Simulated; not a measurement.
## PbF2 (Pnma): band gap by G0W0 on PBE

How far does one-shot GW move the PBE gap of PbF2 (Pnma)?

Program: an electronic-structure code. Level of theory: PBE, then G0W0 on it, plane waves, PAW. Results are calculated unless marked as measured.

The database entry behind the starting cell differs from later determinations by our own check (about 0.2 % short), so it need not match the best structure at ambient conditions.

## (1) Starting point

Symmetry: Pnma, No. 62, orthorhombic system. Conventional cell: a = 6.427 Å, b = 3.891 Å, c = 7.636 Å, α = 90.00°, β = 90.00°, γ = 90.00°. Pb has 5 F at 2.48 to 2.57 Å nearest. Nearest to F lie 4 Pb at 2.48 to 2.51 Å. F has 1 Pb at 2.57 Å nearest. Farther neighbours and most contacts between anions are not listed.

The cell and positions come from the Crystallography Open Database and are kept as given unless a step says otherwise. Spin-orbit coupling is left out unless a step names it. The default PAW set here is soft_2. Its files were made with PBE.

## (2) The PBE band structure

Levels along a band path and on the mesh show where this functional puts the band edges.

This step: DFT, PBE, plane waves, PAW.

The input, input.yaml:

```yaml
crystal:
  lattice:
    - [6.42689, 0.0, 0.0]
    - [0.0, 3.89098, 0.0]
    - [0.0, 0.0, 7.63574]
  atoms:
    - { symbol: Pb, position: [0.756, 0.75, 0.103] }
    - { symbol: Pb, position: [0.244, 0.25, 0.897] }
    - { symbol: Pb, position: [0.744, 0.25, 0.603] }
    - { symbol: Pb, position: [0.256, 0.75, 0.397] }
    - { symbol: F, position: [0.142, 0.75, 0.085] }
    - { symbol: F, position: [0.858, 0.25, 0.915] }
    - { symbol: F, position: [0.358, 0.25, 0.585] }
    - { symbol: F, position: [0.642, 0.75, 0.415] }
    - { symbol: F, position: [0.551, 0.75, 0.814] }
    - { symbol: F, position: [0.449, 0.25, 0.186] }
    - { symbol: F, position: [0.949, 0.25, 0.314] }
    - { symbol: F, position: [0.051, 0.75, 0.686] }
kpoints:
  mp_grid: { grid: [4, 6, 4] }
  band_path:
    path:
      - [[0.0, 0.0, 0.0], [0.5, 0.0, 0.0], [0.5, 0.5, 0.0], [0.0, 0.5, 0.0], [0.0, 0.0, 0.0], [0.0, 0.0, 0.5], [0.5, 0.0, 0.5], [0.5, 0.5, 0.5], [0.0, 0.5, 0.5], [0.0, 0.0, 0.5]]
      - [[0.5, 0.0, 0.0], [0.5, 0.0, 0.5]]
      - [[0.0, 0.5, 0.0], [0.0, 0.5, 0.5]]
      - [[0.5, 0.5, 0.0], [0.5, 0.5, 0.5]]
    npoints: 10
hamiltonian:
  xc: pbe
scf:
  occupations: { method: fermi_dirac, width: 0.02 }
  n_extra_bands: 8
output:
  forces: true
  stress: true
  eigenvalues: true
  write_density: true
  write_potential: true
  elf: true
  volumetric_format: npy
```

Started as:

```bash
$ dft run input.yaml --threads 3 --pin off --max-ram 64512MiB --backend cuda --events-out ev --progress --plain --runs-dir out --devices 1 --max-vram 24GiB  # rebuilt from the run's record
```

Numbers of over 12 decimals in the logs are rounded to 6 here.

Output:

```text
scf.n_extra_bands = 8 over 56 filled bands (N_el = 112.0): the run solves 64 bands
GPUs: using 1 of 1 available (devices: 1).
Engine: dft, x86_64-unknown-linux-gnu
Pseudopotentials: kind: paw
Pseudopotential: Pb, paw, valence charge 14, recommended cutoff 420 eV (normal), Pb.paw
Pseudopotential: F, paw, valence charge 7, recommended cutoff 420 eV (normal), F.paw
Functional definition: PBE
  parameter kappa = 0.804
  parameter beta = 0.066725
  exchange = pbe_x(kappa = kappa, mu = beta*pi^2/3)
  correlation = pbe_c(beta = beta)
device memory: the entry about to start is reckoned to put 4.6 GiB on a device that reports 74.3 GiB free (of which the cap on the GPU budget leaves the run 24.0 GiB)
GPU FFT provider: cuFFT
GPU libraries: cuBLAS 13.8.2, cuFFT 12.4.0, cuSOLVER 12.3.4
Crystal: 12 atoms, lattice volume = 190.946 Å³
Basis set: ecut = 420 eV, 3749 PW (Γ), exchange–correlation on 90×54×108 points (8 copies of the dense FFT grid, shifted against one another)
Bands: 64, of which v1, the nominal top of the filled ones, is band 56 counted from 1 (55 counted from 0)
Symmetry: 8 space group operations
Space group: Pnma (ITA 62), of the structure as read, at distance tolerance 5.8e-5 Å
k-points: 36 of 96
Non-local potential: Pb, projectors of the file, l = 0: 2, l = 1: 2, l = 2: 2, l = 3: 2
Non-local potential: F, projectors of the file, l = 0: 2, l = 1: 2, l = 2: 1
PAW form: soft (Blöchl's): semilocal exchange-correlation on the pseudo side does not see the compensation charge
PAW one-centre angular grid: Pb, 590 points (default); XC on 64 Gauss nodes
PAW one-centre angular grid: F, 110 points (default); XC on 64 Gauss nodes
Initial density: superposition of atomic densities (neutral atoms: chi_scale 0, normalization atom), corrected by the library's trained network
Initial wavefunctions: pseudopotential atomic-orbital guess
GPU buffer pool allocated for 65610 grid points (all kernels)
GPU transforms: local potential and band sums: pruned to the plane-wave sphere, on 45×27×54
Functional: x = pbe(κ = 0.804, μ = 0.219515), c = pbe(β = 0.066725)
SCF iter   1: F=—  HF=-54098.146540 eV  |F-HF|=—  |Δ(HF+E_count)|=         —  Δρ=1.04e-3  dr2=9.57e-4  ethr=1.77e-3  ⟨swp⟩=6.4  Hψ=8852  notcnv=0
preconditioner: auto → Resta (q_TF=auto, 2.496 Å⁻¹)  ε∞=4.4  [insulator: Δε(μ)=4.224 eV  Ē_g=15.473 eV  σ=0.020 eV  W_gap=1.00  n_scr=44 (ndim 8)  ℏωp=28.4 eV  f_vac=0.025  D(μ)=0.00/eV (n_scr^D=0)  ε∞_Penn≈4.4]
SCF iter   2: F=—  HF=-54098.150305 eV  |F-HF|=—  |Δ(HF+E_count)|=   3.76e-3  Δρ=6.16e-4  dr2=3.12e-4  ethr=8.55e-7  ⟨swp⟩=2.4  Hψ=4893  notcnv=0  defer=37
SCF iter   3: F=—  HF=-54098.150825 eV  |F-HF|=—  |Δ(HF+E_count)|=   5.21e-4  Δρ=2.77e-4  dr2=7.57e-5  ethr=2.78e-7  ⟨swp⟩=2.0  Hψ=4038  notcnv=0  defer=37
SCF iter   4: F=—  HF=-54098.151246 eV  |F-HF|=—  |Δ(HF+E_count)|=   4.21e-4  Δρ=7.58e-5  dr2=9.10e-6  ethr=6.76e-8  ⟨swp⟩=2.0  Hψ=3178  notcnv=0  defer=37
SCF iter   5: F=—  HF=-54098.151248 eV  |F-HF|=—  |Δ(HF+E_count)|=   1.80e-6  Δρ=2.09e-5  dr2=7.94e-7  ethr=8.13e-9  ⟨swp⟩=2.0  Hψ=4186  notcnv=0  defer=37
SCF iter   6: F=—  HF=-54098.151248 eV  |F-HF|=—  |Δ(HF+E_count)|=   5.53e-7  Δρ=2.62e-5  dr2=8.30e-7  ethr=7.09e-10  ⟨swp⟩=2.1  Hψ=4191  notcnv=0  defer=37
SCF iter   7: F=-54098.151248 eV  HF=-54098.151248 eV  |F-HF|=6.77e-10  |Δ(HF+E_count)|=   1.55e-7  Δρ=3.32e-6  dr2=1.88e-8  ethr=8.93e-11  ⟨swp⟩=11.9  Hψ=19757  notcnv=0
SCF 1 converged in 7 iterations: F = -54098.151248 eV  dr2 = 1.88e-8
  greatest PAW one-centre occupation: 0.983 electrons in one spin orbital (limit 2), on the Pb atom at site 3 (counted from 0), in its partial waves of l = 2
device memory: the entry about to start is reckoned to put 4.1 GiB on a device that reports 64.3 GiB free (of which the cap on the GPU budget leaves the run 24.0 GiB)
NSCF: frozen V_eff on 124 k-points
SCF converged after 7 iterations
Free energy (F): -54098.151248 eV
Harris-Foulkes:  -54098.151248 eV  (|F-HF|=6.77e-10)
Internal energy: -54098.151248 eV  (E = F + TS)
E sigma→0 (E₀):  -54098.151248 eV
Fermi energy:    8.217137 eV
--- Per-component energies (eV) ---
  E_band       = -384.113706
  E_kinetic    = 2792.598919
  E_local      = -8182.787674  (includes V_loc(G=0)·N_el)
  E_nonlocal   = 1987.894251
  E_hartree    = 3102.810980
  E_xc         = -1526.580006
  E_vxc        = -1352.728728  (∫ρ·V_xc dr)
  E_paw        = -43207.202467  (= ΣΔE_a)
  E_vpaw       = -1834.725779  (= ΣTr[D̂ρ^β])
  E_aug_tail   = 0.016555  (compensation charges beyond the density's cutoff)
  E_ewald      = -9064.901806
  E_smearing   = -0.000000  (= −TS)
  E_closure    = 0.000000  (closes the sum)
  Σ components = -54098.151248   (vs F -54098.151248, Δ=0.00e0)
--- Forces (eV/Å), atoms counted from 1 ---
  atom   1  Pb    -0.14649825     0.00000000    -0.00751425
  atom   2  Pb     0.14649825    -0.00000000     0.00751425
  atom   3  Pb     0.14649825    -0.00000000    -0.00751425
  atom   4  Pb    -0.14649825     0.00000000     0.00751425
  atom   5  F     -0.08539019    -0.00000000    -0.42633948
  atom   6  F      0.08539019     0.00000000     0.42633948
  atom   7  F      0.08539019    -0.00000000    -0.42633948
  atom   8  F     -0.08539019     0.00000000     0.42633948
  atom   9  F     -0.12794731     0.00000000     0.17677094
  atom  10  F      0.12794731    -0.00000000    -0.17677094
  atom  11  F      0.12794731     0.00000000     0.17677094
  atom  12  F     -0.12794731    -0.00000000    -0.17677094
  max |Σ_I F_I| component: 5.55e-17 eV/Å
--- Stress (GPa, compression-positive) ---
        2.100646      -0.000000       0.000000
       -0.000000       1.833335       0.000000
        0.000000       0.000000       1.642599
  P = ⅓ Tr σ = 1.8589 GPa (18.589 kbar)
--- Band table (eV; the first three rows and the last of 36) ---
  k-point 0: bands = [... 52 lower, 4.6721, 5.6379, 5.7998, 6.1098, 10.4247, 11.1861, 12.0947, 12.1099, ... 4 higher]
  k-point 1: bands = [... 52 lower, 4.7211, 5.5661, 5.8341, 5.9834, 10.6050, 11.5069, 11.6741, 12.1897, ... 4 higher]
  k-point 2: bands = [... 52 lower, 5.1440, 5.1440, 5.8903, 5.8903, 11.0717, 11.0717, 12.2902, 12.2902, ... 4 higher]
  k-point 35: bands = [... 52 lower, 5.6326, 5.6326, 5.6326, 5.6326, 10.7036, 10.7036, 10.7036, 10.7036, ... 4 higher]
```

Elapsed: 13 s, on 1 × NVIDIA H100 80GB HBM3 (shared by 3 runs) with 3 threads of AMD EPYC 7R13 (Zen 3), shared host; peak memory 1.1 GiB; 8.1 s of CPU time.

Numbers from this step:

```yaml
pressure: 1.859 GPa
filled_bands: 56
gap: 4.227 eV
valence_top_at: Γ
conduction_bottom_at: T
least_direct_gap: 4.315 eV
```

Over mesh and path the gap is 4.227 eV, from k = Γ to k = (0.000, 0.500, 0.500). The least direct gap found is 4.315 eV, at k = Γ.

The electronic bands at the labelled points (eV, zero at the top of the highest nominally filled band):

| point | band 53 | band 54 | band 55 | band 56 | band 57 | band 58 | band 59 | band 60 |
| --- | --- | --- | --- | --- | --- | --- | --- | --- |
| Γ | -1.44 | -0.47 | -0.31 | 0.00 | 4.32 | 5.08 | 5.98 | 6.00 |
| halfway | -1.30 | -0.45 | -0.40 | -0.06 | 4.48 | 4.70 | 5.03 | 6.47 |
| X | -0.83 | -0.83 | -0.22 | -0.22 | 4.43 | 4.43 | 5.38 | 5.38 |
| halfway | -0.77 | -0.77 | -0.29 | -0.29 | 4.55 | 4.55 | 5.44 | 5.44 |
| S | -0.61 | -0.61 | -0.61 | -0.61 | 4.64 | 4.64 | 4.64 | 4.64 |
| halfway | -0.87 | -0.87 | -0.26 | -0.26 | 4.52 | 4.52 | 5.04 | 5.04 |
| Y | -0.94 | -0.94 | -0.12 | -0.12 | 4.54 | 4.54 | 5.40 | 5.40 |
| halfway | -0.97 | -0.68 | -0.37 | -0.23 | 4.82 | 5.67 | 5.68 | 5.93 |
| Γ | -1.44 | -0.47 | -0.31 | 0.00 | 4.32 | 5.08 | 5.98 | 6.00 |
| halfway | -1.39 | -0.54 | -0.28 | -0.13 | 4.50 | 5.40 | 5.56 | 6.08 |
| Z | -0.97 | -0.97 | -0.22 | -0.22 | 4.96 | 4.96 | 6.18 | 6.18 |
| halfway | -0.81 | -0.81 | -0.28 | -0.28 | 4.77 | 4.77 | 5.51 | 5.51 |
| U | -0.56 | -0.56 | -0.44 | -0.44 | 4.77 | 4.77 | 4.93 | 4.93 |
| halfway | -0.57 | -0.57 | -0.40 | -0.40 | 4.79 | 4.79 | 5.10 | 5.10 |
| R | -0.48 | -0.48 | -0.48 | -0.48 | 4.59 | 4.59 | 4.59 | 4.59 |
| halfway | -0.54 | -0.54 | -0.30 | -0.30 | 4.30 | 4.30 | 5.22 | 5.22 |
| T | -0.54 | -0.54 | -0.20 | -0.20 | 4.23 | 4.23 | 5.78 | 5.78 |
| halfway | -0.62 | -0.62 | -0.38 | -0.38 | 5.42 | 5.42 | 5.51 | 5.51 |
| Z | -0.97 | -0.97 | -0.22 | -0.22 | 4.96 | 4.96 | 6.18 | 6.18 |
| jump to X | -0.83 | -0.83 | -0.22 | -0.22 | 4.43 | 4.43 | 5.38 | 5.38 |
| halfway | -0.73 | -0.73 | -0.29 | -0.29 | 4.54 | 4.54 | 5.22 | 5.22 |
| U | -0.56 | -0.56 | -0.44 | -0.44 | 4.77 | 4.77 | 4.93 | 4.93 |
| jump to Y | -0.94 | -0.94 | -0.12 | -0.12 | 4.54 | 4.54 | 5.40 | 5.40 |
| halfway | -0.75 | -0.75 | -0.14 | -0.14 | 4.36 | 4.36 | 5.60 | 5.60 |
| T | -0.54 | -0.54 | -0.20 | -0.20 | 4.23 | 4.23 | 5.78 | 5.78 |
| jump to S | -0.61 | -0.61 | -0.61 | -0.61 | 4.64 | 4.64 | 4.64 | 4.64 |

ELF in the ac plane at fractional y = 0.250, with atoms of Pb and F within 0.2 Å of it. It is the smooth field of the valence electrons, not physical close to the nuclei.

Values, 11 rows by 16 columns, each cell a mean:
```
0.24 0.26 0.37 0.14 0.11 0.30 0.42 0.25 0.06 0.01 0.07 0.44 0.77 0.68 0.69 0.76
0.17 0.28 0.38 0.15 0.11 0.31 0.44 0.26 0.05 0.01 0.05 0.28 0.63 0.73 0.74 0.64
0.04 0.14 0.31 0.34 0.30 0.25 0.18 0.08 0.03 0.10 0.23 0.26 0.24 0.23 0.20 0.11
0.04 0.02 0.05 0.20 0.49 0.65 0.67 0.51 0.15 0.27 0.40 0.24 0.20 0.36 0.40 0.22
0.06 0.01 0.07 0.47 0.78 0.66 0.67 0.75 0.27 0.27 0.34 0.08 0.04 0.26 0.45 0.29
0.12 0.05 0.03 0.17 0.47 0.64 0.64 0.46 0.13 0.16 0.36 0.40 0.36 0.31 0.21 0.16
0.68 0.41 0.08 0.03 0.04 0.07 0.07 0.04 0.02 0.02 0.06 0.09 0.12 0.36 0.64 0.71
0.78 0.66 0.18 0.02 0.05 0.24 0.46 0.55 0.47 0.23 0.04 0.02 0.25 0.70 0.76 0.59
0.61 0.34 0.06 0.02 0.23 0.67 0.76 0.65 0.78 0.63 0.18 0.02 0.08 0.35 0.61 0.68
0.05 0.02 0.03 0.05 0.14 0.48 0.72 0.73 0.74 0.50 0.12 0.02 0.03 0.04 0.06 0.07
0.08 0.12 0.30 0.37 0.33 0.25 0.21 0.25 0.22 0.09 0.03 0.10 0.33 0.50 0.51 0.33
```
Columns run along a (6.4 Å), rows up along c (7.6 Å). Atoms in or near the plane, at fractional coordinates: Pb at (0.24, 0.90), Pb at (0.74, 0.60), F at (0.86, 0.92), F at (0.36, 0.59), F at (0.45, 0.19), F at (0.95, 0.31).

Valence density in the ac plane at fractional y = 0.250, with atoms of Pb and F within 0.2 Å of it. It is the smooth field of the valence electrons, not physical close to the nuclei.

Ten even steps from '0' (0 e/Å³) to '9' (12 e/Å³), each cell a mean:
```
000232100000002530
001475200000004971
001365100000002530
000122000000000100
000000000000000000
000000000000000000
000000000000122000
000002541001465200
000003961001465200
000002430000232100
000000000000000000
000000000000000000
000000000000000011
300000000000000147
400000000000000159
100000023100000013
000000169400000000
000000147300000000
000000011000000000
000000000000000000
000000000000000000
```
Columns run along a (6.4 Å), rows up along c (7.6 Å). Atoms in or near the plane, at fractional coordinates: Pb at (0.24, 0.90), Pb at (0.74, 0.60), F at (0.86, 0.92), F at (0.36, 0.59), F at (0.45, 0.19), F at (0.95, 0.31).

(Part 1 of 2 ends here.)

[Paths, hosts, dates, memory and timing lines, banners, echoed tables and standing remarks are left out of the program output.]

[Logs are printed without paths, hosts, clocks, repeated set-up lines and the standing remarks that a program may print on its own settings, such as how far it seeks lower states.]

[Runs of the session that timed out or met a known fault of the program may be left out.]

[Cells called generated may have been cut or substituted from an entry of the Crystallography Open Database or the Materials Project.]

[Hosts, paths, dates, database ids (printed as entryN), source tags and the programs' standing remarks are cut or masked in the printed files.]

[Where an RPA ε∞ is given, it is that of the G0W0 mesh and is not shown converged in it. Names of k-points follow the symmetry that the program found, which can be lower than the space group named. Band edges on a path are those of the sampled points; other points can move an edge, and change direct to indirect where valleys lie close.]

[Hybrid gaps are those of their k-mesh and are not shown converged in it.]
